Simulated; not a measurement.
# The substitutional impurity Ga_Al in AlN (P6_3mc) at charge 0, part 2 of 2

How does the lattice of AlN (P6_3mc) respond to Ga_Al at charge 0, and which states lie at the filling edge? The model is a cell of 72 host atoms with 1 Al taken out and 1 Ga put in.

Plane-wave PAW DFT, r2SCAN; relaxation and single points of a defect supercell.

So far: The starting structure; Relaxation, r2SCAN.

## 3. Single point

Level of this step: plane-wave PAW DFT, r2SCAN; single point of a neutral defect supercell on the structure relaxed with r2SCAN; PAW set soft_1.

Defect states can disperse in a cell of this size, so the energy is taken again at a 2×2×2 shifted mesh, on the relaxed structure. This run also reports how far each state near the gap is spread.

The sampling is now a 2×2×2 shifted mesh.

The input, q0.point/input.yaml:

```yaml
crystal:
  checkpoint: "../q0.relax.run"
  host: checkpoint
basis:
  ecutwfc: 500
  xc_grid: 2
hamiltonian:
  xc: r2scan
  pseudopotentials: { kind: paw, paw: { folder: soft_1 } }
kpoints:
  mp_grid: { grid: [2, 2, 2], shift: [0.5, 0.5, 0.5] }
scf:
  occupations: { method: fermi_dirac, width: 0.01 }
  max_iter: 100
output:
  forces: true
  eigenvalues: true
  charged_corrections:
    epsilon: [4.49, 4.49, 4.72]
    static_epsilon: [8.15, 8.15, 9.65]
    defect_position: [0.444444, 0.555556, 0.499602]
  eigenstates: { localisation: true }
  populations: true
  band_densities: [{ bands: [v1, v1] }, { bands: [c1, c1] }]
  write_density: true
  write_potential: true
  volumetric_format: npy
  elf: true
checkpoint:
  read: "../q0.relax.run"
  write: "../q0.point.run"
  compress: false
  write_wavefunctions: false
  write_every: 100000
```

The run is started by

```console
> dft run input.yaml --threads 4 --pin off --max-ram 7536MiB --backend cpu --events-out ev --progress --plain --runs-dir out
```

Numbers of over 12 decimals in the logs are rounded to 6 here.

The log of the run:

```text
[...]
crystal.checkpoint: the structure is that of <dir>, a `relax` run, at its step 5: its result, under r2scan at a charge of 0 e; 72 atoms read, 0 with a starting moment; crystal.structure_sha256 for this input is
[...]
Crystal: 72 atoms, lattice volume = 748.907 Å³
Basis set: ecut = 500 eV, 18913 PW (Γ), exchange–correlation on 144×144×150 points (8 copies of the dense FFT grid, shifted against one another)
Bands: 221, of which v1, the nominal top of the filled ones, is band 149 counted from 1 (148 counted from 0)
Symmetry: 1 space group operations
[...]
k-points: 4 of 8 (time reversal used)
[...]
SCF iter   6: F=-36673.375246 eV  HF=-36673.375246 eV  |F-HF|=1.83e-8  |Δ(HF+E_count)|=   1.03e-6  Δρ=3.18e-6  dr2=5.20e-8  dr2_τ=5.41e-9  ethr=3.36e-11  ⟨swp⟩=8.5  Hψ=5656  notcnv=0
SCF 1 converged in 6 iterations: F = -36673.375246 eV  dr2 = 5.20e-8
[...]
SCF converged after 6 iterations
Free energy (F): -36673.375246 eV
[...]
Internal energy: -36673.375246 eV  (E = F + TS)
E sigma→0 (E₀):  -36673.375246 eV
Fermi energy:    9.656847 eV
[...]
--- Forces (eV/Å), atoms counted from 1 ---
  atom   1  Al     0.02576265    -0.01704391    -0.01833895
  atom   2  Al    -0.03491963     0.01125348    -0.02397153
  [... 6 atoms left out ...]
  atom   9  Al     0.02808851    -0.01305307    -0.01830767
  [... 1 atom left out ...]
  atom  11  N      0.03239275     0.00663854     0.00851881
  [... 21 atoms left out ...]
  atom  33  Al     0.02832295    -0.01706519    -0.02562618
  atom  34  Ga    -0.00137223     0.00265795    -0.01617734
  atom  35  N      0.04178082    -0.02725396     0.02147359
  atom  36  N     -0.04173144     0.02374155     0.02548143
  atom  37  Al     0.02736220    -0.01518183    -0.02366128
  [... 2 atoms left out ...]
  atom  40  N     -0.04267977     0.02567999     0.03795276
  atom  41  Al     0.02559933    -0.01719084    -0.02289861
  [... 1 atom left out ...]
  atom  43  N      0.01030051    -0.03308669     0.01322826
  [... 29 atoms left out ...]
  max |Σ_I F_I| component: 1.08e-2 eV/Å
--- Band table (eV) ---
[...]
[... further k-points left out ...]
--- Löwdin populations: 72 sites ---
  site symbol       q [e]
     0     Al      1.8642
     1     Al      1.8617
  [... 6 atoms left out ...]
     8     Al      1.8606
  [... 1 atom left out ...]
    10      N      6.0116
  [... 21 atoms left out ...]
    32     Al      1.8607
    33     Ga     12.1663
    34      N      6.0112
    35      N      6.0669
    36     Al      1.8609
  [... 2 atoms left out ...]
    39      N      6.0135
    40     Al      1.8606
  [... 1 atom left out ...]
    42      N      6.0117
  [... 29 atoms left out ...]
  spilling = 0.007994 (of n_electrons = 298.000000)
--- Band densities, each state counted as filled ---
  window                                       electrons  max residual (eV)  cut levels
  bands: [v1, v1]                               2.000000             1.8e-9           0
  bands: [c1, c1]                               2.000000             8.5e-5           0
```

Wall time 82 s (4 threads of Arm Neoverse V1, shared host); peak memory 4.1 GiB; 5.4 min of CPU time.

Under r2SCAN at a 2×2×2 shifted mesh the largest force component on this structure is 0.05 eV/Å.

States next to the filling edge at the first k-point, on the run's own zero (eigenstates.tsv). The participation number counts the atoms that a state is spread over, of 72; bands count from 0.

```
spin  band  energy (eV)  occupation  participation  largest share on  share
both   143        6.444        2.00           42.1               N35   0.05
both   144        6.458        2.00           42.3               N11   0.05
both   145        6.637        2.00           43.2               N59   0.04
both   146        6.661        2.00           39.8               N35   0.06
both   147        6.676        2.00           36.7               N40   0.05
both   148        6.802        2.00           42.7               N40   0.05
both   149       12.902        0.00           63.0              Ga34   0.04
both   150       12.958        0.00           69.5              Al22   0.02
both   151       13.060        0.00           66.1              Ga34   0.03
both   152       13.224        0.00           67.8              Al22   0.02
both   153       13.263        0.00           66.5              Al57   0.03
```

Under r2SCAN at the first k-point of a 2×2×2 shifted mesh, the highest filled state is spread over 43 of 72 atoms, and the lowest empty one, 6.10 eV above it, is spread over 63 of 72 atoms.

Löwdin populations of the atoms near the centre, and their excess over far atoms of the same element, which can also hold differences between inequivalent host sites (the log counts sites from 0):

```
atom  distance from the centre (Å)  electrons  excess
Ga34                          0.01     12.166       -
 N35                          1.92      6.011  -0.058
 N11                          1.94      6.012  -0.057
 N43                          1.94      6.012  -0.057
 N40                          1.96      6.013  -0.055
Al33                          3.07      1.861  -0.003
 N36                          3.08      6.067  -0.002
 Al9                          3.08      1.861  -0.004
```

Smooth density of the highest filled band in the ac plane at fractional y = 0.556, through the centre, with atoms of Al and N and Ga within 0.45 Å of it.

Ten steps, logarithmic in the rise over the least value, from '_' (0.01 × 1e-2 Å⁻³) to '@' (9.02 × 1e-2 Å⁻³), each cell a mean:
```
..________..::::....______....::::....______..::::::
..________..........______....::....________........
..________..::::::..________..::::..__________..::..
____________......__......____......____________....
__::----::________::==++++--..______..::--::..______
::==****++::..__::==##%%%%**--..__..--++**++--..____
::++##%%**--..__..==##@@@@**--..__..==##%%**==..____
::==##%%++::____..--##@@@@**::____..--**%%**--..____
::++####++--..__..==##@@%%**--..__..==**%%**==..____
..--++++==..____..--++****==::______::==++==::______
__..::::..________..::==--..____..____::::::________
..________..::::..__--##**::..::::::..______....::..
..______..::::::::..::**++..::----::..______..::::..
..______....::........--::..::::::....______..::....
..________..::::..____..____..::::::..________..::..
____________......____..______..::..____________....
..::----::..______..::----::________..------..______
::==**##++--..__..--++****==::____..==**##**--..__..
--++%%%%**--..__..--**%%##++::____::==##%%##==::____
::++##%%**--..__..::++%%##==::____..==**%%**==..____
::++##%%**--..____--**%%##++::____..==**%%##==..____
..==++++==..______::==++++--..______::++**++--..____
__..::::..____..____..::::..____..____::--::..______
..________..::::....________..::::::..________..::::
```
Columns run along a (9.3 Å), rows up along c (10.0 Å). Atoms in or near the plane, at fractional coordinates: Al at (0.11, 0.50), N at (0.11, 0.19), Al at (0.11, 0.00), N at (0.11, 0.69), Ga at (0.44, 0.50), N at (0.44, 0.19), Al at (0.44, 0.00), N at (0.44, 0.70), Al at (0.78, 0.50), N at (0.78, 0.19), Al at (0.78, 0.00), N at (0.78, 0.69).

Smooth density of the lowest empty band in the ac plane at fractional y = 0.556, through the centre, with atoms of Al and N and Ga within 0.45 Å of it.

Ten even steps from '_' (-0.046 Å⁻³) to '@' (0.068 Å⁻³), each cell a mean:
```
====================================================
====================================================
====================================================
====================================================
====================================================
====================================================
====++++============++++++==============++==========
====++++============**@@%%++============++++========
======================**++==========================
====================================================
==================++++==++++++======================
==================++==__..++========================
======================----==========================
======================++++==========================
====================================================
====================================================
====================================================
====================================================
====++++==============++================++==========
====++++==============++==============++++==========
====================================================
====================================================
====================================================
====================================================
```
Columns run along a (9.3 Å), rows up along c (10.0 Å). Atoms in or near the plane, at fractional coordinates: Al at (0.11, 0.50), N at (0.11, 0.19), Al at (0.11, 0.00), N at (0.11, 0.69), Ga at (0.44, 0.50), N at (0.44, 0.19), Al at (0.44, 0.00), N at (0.44, 0.70), Al at (0.78, 0.50), N at (0.78, 0.19), Al at (0.78, 0.00), N at (0.78, 0.69).

Electrostatic potential energy in the ac plane at fractional y = 0.556, through the centre, with atoms of Al and N and Ga within 0.45 Å of it. With pseudopotentials it is smooth inside the atoms' cores, unlike the true potential.

Ten even steps from '0' (-35 eV) to '9' (15 eV), each cell a mean:
```
76886688866886788767876788
86556888876556888875557888
88878899988788899988788999
88989888889999888889898888
88999877789998877889998877
78667866787567766787678766
85103776773005877762027767
84002888882005888861016888
87436898987457988985358988
87667889887677899887678899
75665788878997788866766888
66997688879998788758985788
76886688879998788767876788
86556888877777888875557888
88878899988788999988788999
89999888889999888889998888
88999877789998877889998877
78667876787668766787678766
85103776773015776762026767
84002888882004888861016888
87436898986347888985358988
87667889887667899887678899
75665788875666788866766888
66997688867996688758985788
```
Columns run along a (9.3 Å; values clipped at the 3rd and 97th percentile), rows up along c (10.0 Å). Atoms in or near the plane, at fractional coordinates: Al at (0.11, 0.50), N at (0.11, 0.19), Al at (0.11, 0.00), N at (0.11, 0.69), Ga at (0.44, 0.50), N at (0.44, 0.19), Al at (0.44, 0.00), N at (0.44, 0.70), Al at (0.78, 0.50), N at (0.78, 0.19), Al at (0.78, 0.00), N at (0.78, 0.69).

## 4. Summary of results

```yaml
charge: 0
total_moment: none, the run has no spin polarisation
energy_gained_in_the_first_finished_relaxation_of_this_state_as_set_up: 2.39 eV, from the randomly displaced start
largest_displacement_from_the_ideal_sites: 0.06 Å
neighbours_of_ga34: N 1.94, N 1.94, N 1.94, N 1.95, Al 3.08, Al 3.08, Al 3.08, Al 3.08, Al 3.08, Al 3.09, N 3.09, Al 3.11, Al 3.11, Al 3.11 Å
move_of_ga34_off_its_site: 0.01 Å
highest_filled_state_at_the_first_k_point: spread over 43 of 72 atoms
lowest_empty_state_at_the_first_k_point: 6.10 eV above it, spread over 63 of 72 atoms
```

At charge 0 the cell relaxes by 2.39 eV from its start (a figure that depends in part on that start) in its first finished relaxation; after the last one (r2SCAN) atoms stand up to 0.06 Å from the ideal sites; at the first k-point the highest filled state is spread over 43 of 72 atoms and the lowest empty one lies 6.10 eV above it. place-levels (r2SCAN) holds charge 0 at 0 μB, and puts (+1/0) at -0.01 eV (with band filling) and (0/−1) at 5.72 eV above the valence top, with a gap of 4.88 eV. The energy fell by 2.387 eV from the randomly displaced start; against the sites as typed, N40 ends farthest off, by 0.06 Å, once the mean shift is taken out. Keep in mind: r2SCAN makes the gap too small and tends to spread out bound carriers.

[Logs are printed without paths, hosts, clocks, repeated set-up lines and the standing remarks that a program may print on its own settings, such as how far it seeks lower states.]

[Hosts, paths, dates, database ids (printed as entryN), source tags and the programs' standing remarks are cut or masked in the printed files.]

[A defect's name tells the site on which it was built; relaxed atoms can leave that site.]

[For some hosts the program warned that the k-mesh of the response run may be too coarse for force constants and the static dielectric constant; such warnings are not shown here.]
